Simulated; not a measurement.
# GdTiO3: which magnetic order is lowest, part 4 of 5

A self-consistent run ends on one state, which hangs on the start. Several orders of GdTiO3 are therefore started and their energies compared.

Plane-wave spin-polarised DFT; first run at PBEsol with U = 6 eV on Gd f and U = 3 eV on Ti d; each input names its own settings.

So far, largest site moment (μB): step 2 (run 1 (ferro ++++++++)) 6.85; step 3 (run 2 (antiferro ++−−+−−+)) 6.86; step 4 (run 3 (antiferro q=(1/2,0,0) +−+−−+−++−+−+−−+)) 6.87.

### 5. Start 4: antiferro q=(0,1/2,0) +−+−+−−++−−+−+−+

Level of this step: PBEsol with U = 6 eV on Gd f and U = 3 eV on Ti d; plane-wave spin-polarised DFT, collinear, default PAW files, self-consistent single point.

A self-consistent run from these starting moments shows which magnetic state they lead to.

To compare like with like, the orbital state of the lowest run so far is carried over.

The cell is doubled to 40 atoms to hold this order.

This run holds the same structure in another cell (a 11.412 → 5.706 Å, b 7.747 → 15.493 Å).

The input, input.yaml:

```yaml
crystal:
  lattice:
    - [5.706203, 0.0, 0.0]
    - [0.0, 15.493438, 0.0]
    - [0.0, 0.0, 5.411929]
  atoms:
    - { symbol: Gd, position: [0.069117, 0.125, 0.981645], spin: 7.0 }
    - { symbol: Gd, position: [0.069117, 0.625, 0.981645], spin: -7.0 }
    - { symbol: Gd, position: [0.430883, 0.375, 0.481645], spin: 7.0 }
    - { symbol: Gd, position: [0.430883, 0.875, 0.481645], spin: -7.0 }
    - { symbol: Gd, position: [0.569117, 0.125, 0.518355], spin: 7.0 }
    - { symbol: Gd, position: [0.569117, 0.625, 0.518355], spin: -7.0 }
    - { symbol: Gd, position: [0.930883, 0.375, 0.018355], spin: -7.0 }
    - { symbol: Gd, position: [0.930883, 0.875, 0.018355], spin: 7.0 }
    - { symbol: Ti, position: [0.5, 0.0, 0.0], spin: 1.0 }
    - { symbol: Ti, position: [0.5, 0.5, 0.0], spin: -1.0 }
    - { symbol: Ti, position: [0.0, 0.0, 0.5], spin: -1.0 }
    - { symbol: Ti, position: [0.0, 0.5, 0.5], spin: 1.0 }
    - { symbol: Ti, position: [0.0, 0.25, 0.5], spin: -1.0 }
    - { symbol: Ti, position: [0.0, 0.75, 0.5], spin: 1.0 }
    - { symbol: Ti, position: [0.5, 0.25, 0.0], spin: -1.0 }
    - { symbol: Ti, position: [0.5, 0.75, 0.0], spin: 1.0 }
    - { symbol: O, position: [0.467661, 0.125, 0.105266] }
    - { symbol: O, position: [0.467661, 0.625, 0.105266] }
    - { symbol: O, position: [0.032339, 0.375, 0.605266] }
    - { symbol: O, position: [0.032339, 0.875, 0.605266] }
    - { symbol: O, position: [0.967661, 0.125, 0.394734] }
    - { symbol: O, position: [0.967661, 0.625, 0.394734] }
    - { symbol: O, position: [0.532339, 0.375, 0.894734] }
    - { symbol: O, position: [0.532339, 0.875, 0.894734] }
    - { symbol: O, position: [0.299992, 0.026309, 0.694672] }
    - { symbol: O, position: [0.299992, 0.526309, 0.694672] }
    - { symbol: O, position: [0.200008, 0.473691, 0.194672] }
    - { symbol: O, position: [0.200008, 0.973691, 0.194672] }
    - { symbol: O, position: [0.799992, 0.223691, 0.805328] }
    - { symbol: O, position: [0.799992, 0.723691, 0.805328] }
    - { symbol: O, position: [0.700008, 0.276309, 0.305328] }
    - { symbol: O, position: [0.700008, 0.776309, 0.305328] }
    - { symbol: O, position: [0.700008, 0.473691, 0.305328] }
    - { symbol: O, position: [0.700008, 0.973691, 0.305328] }
    - { symbol: O, position: [0.799992, 0.026309, 0.805328] }
    - { symbol: O, position: [0.799992, 0.526309, 0.805328] }
    - { symbol: O, position: [0.200008, 0.276309, 0.194672] }
    - { symbol: O, position: [0.200008, 0.776309, 0.194672] }
    - { symbol: O, position: [0.299992, 0.223691, 0.694672] }
    - { symbol: O, position: [0.299992, 0.723691, 0.694672] }
magnetization:
  spin_polarized: true
kpoints:
  mp_grid: { grid: [6, 2, 6] }
hamiltonian:
  xc: pbesol
  hubbard:
    occupation_matrices:
      a0_more:
        matrix:
          - [0.998, 0.0, 0.0, 0.0, 0.0, 0.0, 0.0]
          - [0.0, 0.998, 0.0, 0.0, 0.0, 0.0, 0.0]
          - [0.0, 0.0, 0.998, 0.0, 0.0, 0.0, 0.0]
          - [0.0, 0.0, 0.0, 0.998, 0.0, 0.0, 0.0]
          - [0.0, 0.0, 0.0, 0.0, 0.998, 0.0, 0.0]
          - [0.0, 0.0, 0.0, 0.0, 0.0, 0.998, 0.0]
          - [0.0, 0.0, 0.0, 0.0, 0.0, 0.0, 0.998]
      a0_less:
        matrix:
          - [0.0095, 0.0004, 0.0, -0.0007, 0.0, -0.0005, 0.0]
          - [0.0004, 0.0075, 0.0, 0.0017, 0.0, 0.0002, 0.0]
          - [0.0, 0.0, 0.0061, 0.0, 0.0014, 0.0, -0.0024]
          - [-0.0007, 0.0017, 0.0, 0.0059, 0.0, -0.0025, 0.0]
          - [0.0, 0.0, 0.0014, 0.0, 0.0087, 0.0, -0.002]
          - [-0.0005, 0.0002, 0.0, -0.0025, 0.0, 0.0076, 0.0]
          - [0.0, 0.0, -0.0024, 0.0, -0.002, 0.0, 0.008]
      a1_more:
        matrix:
          - [0.998, 0.0, 0.0, 0.0, 0.0, 0.0, 0.0]
          - [0.0, 0.998, 0.0, 0.0, 0.0, 0.0, 0.0]
          - [0.0, 0.0, 0.998, 0.0, 0.0, 0.0, 0.0]
          - [0.0, 0.0, 0.0, 0.998, 0.0, 0.0, 0.0]
          - [0.0, 0.0, 0.0, 0.0, 0.998, 0.0, 0.0]
          - [0.0, 0.0, 0.0, 0.0, 0.0, 0.998, 0.0]
          - [0.0, 0.0, 0.0, 0.0, 0.0, 0.0, 0.998]
      a1_less:
        matrix:
          - [0.0095, -0.0004, 0.0, -0.0007, 0.0, 0.0005, 0.0]
          - [-0.0004, 0.0075, 0.0, -0.0017, 0.0, 0.0002, 0.0]
          - [0.0, 0.0, 0.0061, 0.0, -0.0014, 0.0, -0.0024]
          - [-0.0007, -0.0017, 0.0, 0.0059, 0.0, 0.0025, 0.0]
          - [0.0, 0.0, -0.0014, 0.0, 0.0087, 0.0, 0.002]
          - [0.0005, 0.0002, 0.0, 0.0025, 0.0, 0.0076, 0.0]
          - [0.0, 0.0, -0.0024, 0.0, 0.002, 0.0, 0.008]
      a2_more:
        matrix:
          - [0.998, 0.0, 0.0, 0.0, 0.0, 0.0, 0.0]
          - [0.0, 0.998, 0.0, 0.0, 0.0, 0.0, 0.0]
          - [0.0, 0.0, 0.998, 0.0, 0.0, 0.0, 0.0]
          - [0.0, 0.0, 0.0, 0.998, 0.0, 0.0, 0.0]
          - [0.0, 0.0, 0.0, 0.0, 0.998, 0.0, 0.0]
          - [0.0, 0.0, 0.0, 0.0, 0.0, 0.998, 0.0]
          - [0.0, 0.0, 0.0, 0.0, 0.0, 0.0, 0.998]
      a2_less:
        matrix:
          - [0.0095, -0.0004, 0.0, -0.0007, 0.0, 0.0005, 0.0]
          - [-0.0004, 0.0075, 0.0, -0.0017, 0.0, 0.0002, 0.0]
          - [0.0, 0.0, 0.0061, 0.0, -0.0014, 0.0, -0.0024]
          - [-0.0007, -0.0017, 0.0, 0.0059, 0.0, 0.0025, 0.0]
          - [0.0, 0.0, -0.0014, 0.0, 0.0087, 0.0, 0.002]
          - [0.0005, 0.0002, 0.0, 0.0025, 0.0, 0.0076, 0.0]
          - [0.0, 0.0, -0.0024, 0.0, 0.002, 0.0, 0.008]
      a3_more:
        matrix:
          - [0.998, 0.0, 0.0, 0.0, 0.0, 0.0, 0.0]
          - [0.0, 0.998, 0.0, 0.0, 0.0, 0.0, 0.0]
          - [0.0, 0.0, 0.998, 0.0, 0.0, 0.0, 0.0]
          - [0.0, 0.0, 0.0, 0.998, 0.0, 0.0, 0.0]
          - [0.0, 0.0, 0.0, 0.0, 0.998, 0.0, 0.0]
          - [0.0, 0.0, 0.0, 0.0, 0.0, 0.998, 0.0]
          - [0.0, 0.0, 0.0, 0.0, 0.0, 0.0, 0.998]
      a3_less:
        matrix:
          - [0.0095, 0.0004, 0.0, -0.0007, 0.0, -0.0005, 0.0]
          - [0.0004, 0.0075, 0.0, 0.0017, 0.0, 0.0002, 0.0]
          - [0.0, 0.0, 0.0061, 0.0, 0.0014, 0.0, -0.0024]
          - [-0.0007, 0.0017, 0.0, 0.0059, 0.0, -0.0025, 0.0]
          - [0.0, 0.0, 0.0014, 0.0, 0.0087, 0.0, -0.002]
          - [-0.0005, 0.0002, 0.0, -0.0025, 0.0, 0.0076, 0.0]
          - [0.0, 0.0, -0.0024, 0.0, -0.002, 0.0, 0.008]
      a4_more:
        matrix:
          - [0.2722, -0.0012, 0.1619, -0.1316, 0.1746]
          - [-0.0012, 0.2205, 0.0437, -0.0355, 0.0695]
          - [0.1619, 0.0437, 0.3395, -0.171, 0.2154]
          - [-0.1316, -0.0355, -0.171, 0.4344, -0.2383]
          - [0.1746, 0.0695, 0.2154, -0.2383, 0.3785]
      a4_less:
        matrix:
          - [0.1279, -0.0389, 0.0189, 0.0327, -0.0016]
          - [-0.0389, 0.188, -0.0062, 0.0134, 0.0246]
          - [0.0189, -0.0062, 0.1202, 0.0468, 0.0009]
          - [0.0327, 0.0134, 0.0468, 0.1734, 0.016]
          - [-0.0016, 0.0246, 0.0009, 0.016, 0.1047]
      a5_more:
        matrix:
          - [0.2722, 0.0012, -0.1619, -0.1316, 0.1746]
          - [0.0012, 0.2205, 0.0437, 0.0355, -0.0695]
          - [-0.1619, 0.0437, 0.3395, 0.171, -0.2154]
          - [-0.1316, 0.0355, 0.171, 0.4344, -0.2383]
          - [0.1746, -0.0695, -0.2154, -0.2383, 0.3785]
      a5_less:
        matrix:
          - [0.1279, 0.0389, -0.0189, 0.0327, -0.0016]
          - [0.0389, 0.188, -0.0062, -0.0134, -0.0246]
          - [-0.0189, -0.0062, 0.1202, -0.0468, -0.0009]
          - [0.0327, -0.0134, -0.0468, 0.1734, 0.016]
          - [-0.0016, -0.0246, -0.0009, 0.016, 0.1047]
      a6_more:
        matrix:
          - [0.2722, 0.0012, 0.1619, -0.1316, -0.1746]
          - [0.0012, 0.2205, -0.0437, 0.0355, 0.0695]
          - [0.1619, -0.0437, 0.3395, -0.171, -0.2154]
          - [-0.1316, 0.0355, -0.171, 0.4344, 0.2383]
          - [-0.1746, 0.0695, -0.2154, 0.2383, 0.3785]
      a6_less:
        matrix:
          - [0.1279, 0.0389, 0.0189, 0.0327, 0.0016]
          - [0.0389, 0.188, 0.0062, -0.0134, 0.0246]
          - [0.0189, 0.0062, 0.1202, 0.0468, -0.0009]
          - [0.0327, -0.0134, 0.0468, 0.1734, -0.016]
          - [0.0016, 0.0246, -0.0009, -0.016, 0.1047]
      a7_more:
        matrix:
          - [0.2722, -0.0012, -0.1619, -0.1316, -0.1746]
          - [-0.0012, 0.2205, -0.0437, -0.0355, -0.0695]
          - [-0.1619, -0.0437, 0.3395, 0.171, 0.2154]
          - [-0.1316, -0.0355, 0.171, 0.4344, 0.2383]
          - [-0.1746, -0.0695, 0.2154, 0.2383, 0.3785]
      a7_less:
        matrix:
          - [0.1279, -0.0389, -0.0189, 0.0327, 0.0016]
          - [-0.0389, 0.188, 0.0062, 0.0134, -0.0246]
          - [-0.0189, 0.0062, 0.1202, -0.0468, 0.0009]
          - [0.0327, 0.0134, -0.0468, 0.1734, -0.016]
          - [0.0016, -0.0246, 0.0009, -0.016, 0.1047]
    sites:
      - { site: 0, l: f, u_eff: 6.0, starting_ns: [{ spin: up, occupation_matrix: a0_more }, { spin: down, occupation_matrix: a0_less }] }
      - { site: 1, l: f, u_eff: 6.0, starting_ns: [{ spin: up, occupation_matrix: a0_less }, { spin: down, occupation_matrix: a0_more }] }
      - { site: 2, l: f, u_eff: 6.0, starting_ns: [{ spin: up, occupation_matrix: a1_more }, { spin: down, occupation_matrix: a1_less }] }
      - { site: 3, l: f, u_eff: 6.0, starting_ns: [{ spin: up, occupation_matrix: a1_less }, { spin: down, occupation_matrix: a1_more }] }
      - { site: 4, l: f, u_eff: 6.0, starting_ns: [{ spin: up, occupation_matrix: a2_more }, { spin: down, occupation_matrix: a2_less }] }
      - { site: 5, l: f, u_eff: 6.0, starting_ns: [{ spin: up, occupation_matrix: a2_less }, { spin: down, occupation_matrix: a2_more }] }
      - { site: 6, l: f, u_eff: 6.0, starting_ns: [{ spin: up, occupation_matrix: a3_less }, { spin: down, occupation_matrix: a3_more }] }
      - { site: 7, l: f, u_eff: 6.0, starting_ns: [{ spin: up, occupation_matrix: a3_more }, { spin: down, occupation_matrix: a3_less }] }
      - { site: 8, l: d, u_eff: 3.0, starting_ns: [{ spin: up, occupation_matrix: a4_more }, { spin: down, occupation_matrix: a4_less }] }
      - { site: 9, l: d, u_eff: 3.0, starting_ns: [{ spin: up, occupation_matrix: a4_less }, { spin: down, occupation_matrix: a4_more }] }
      - { site: 10, l: d, u_eff: 3.0, starting_ns: [{ spin: up, occupation_matrix: a5_less }, { spin: down, occupation_matrix: a5_more }] }
      - { site: 11, l: d, u_eff: 3.0, starting_ns: [{ spin: up, occupation_matrix: a5_more }, { spin: down, occupation_matrix: a5_less }] }
      - { site: 12, l: d, u_eff: 3.0, starting_ns: [{ spin: up, occupation_matrix: a6_less }, { spin: down, occupation_matrix: a6_more }] }
      - { site: 13, l: d, u_eff: 3.0, starting_ns: [{ spin: up, occupation_matrix: a6_more }, { spin: down, occupation_matrix: a6_less }] }
      - { site: 14, l: d, u_eff: 3.0, starting_ns: [{ spin: up, occupation_matrix: a7_less }, { spin: down, occupation_matrix: a7_more }] }
      - { site: 15, l: d, u_eff: 3.0, starting_ns: [{ spin: up, occupation_matrix: a7_more }, { spin: down, occupation_matrix: a7_less }] }
scf:
  occupations: { method: fermi_dirac, width: 0.02 }
  lower_state_search: "off"
checkpoint:
  write: ground.run
  compress: false
  write_wavefunctions: false
  write_every: 100000
```

Started as:

```sh
$ dft run input.yaml --threads 32 --pin off --max-ram 143360MiB --backend cuda --events-out ev --progress --plain --runs-dir out
```

Numbers of over 12 decimals in the logs are rounded to 6 here.

The log of the run:

```text
[...]
Crystal: 40 atoms, lattice volume = 478.462 Å³
Basis set: ecut = 420 eV, 9331 PW (Γ)
Bands: 269, of which v1, the nominal top of the filled ones, is band 192 counted from 1 (191 counted from 0)
Symmetry: 1 space group operations
[...]
k-points: 40 of 72 (time reversal used)
[...]
Free energy (F): -107125.120946 eV
[...]
Internal energy: -107125.120946 eV  (E = F + TS)
E sigma→0 (E₀):  -107125.120946 eV
Fermi energy:    14.797951 eV
[...]
--- Specified on-site occupations, and those of the state reported ---
  electrons in the specified blocks: 75.1888 specified, 75.2244 found
[...]
and 24 further, of a largest change up to 0.0176
Occupation matrices written to <dir>
[key lines of the parts left out:]
SCF converged after 21 iterations
Magnetization: 0.0000 μB (192.0000 up, 192.0000 down)
```

It took 9.9 s on 1 × NVIDIA GB200 with 32 threads of Arm Neoverse V2, shared host; peak memory 3.4 GiB.

The run ends antiferromagnetic, with moments up to 6.87 μB, 2.43 meV an atom above the first run in free energy.

(Continued in part 5 of 5.)

[Logs and program files are shortened in this print: banners, set-up blocks, solver, clock and traceback lines can be left out without a mark of their own.]

[Logs are printed without paths, hosts, clocks, repeated set-up lines and the standing remarks that a program may print on its own settings, such as how far it seeks lower states.]

[Hosts, paths, dates, database ids (printed as entryN), source tags and the programs' standing remarks are cut or masked in the printed files.]

[Where a cell is said to come from a database of computed structures, the database is the Materials Project.]
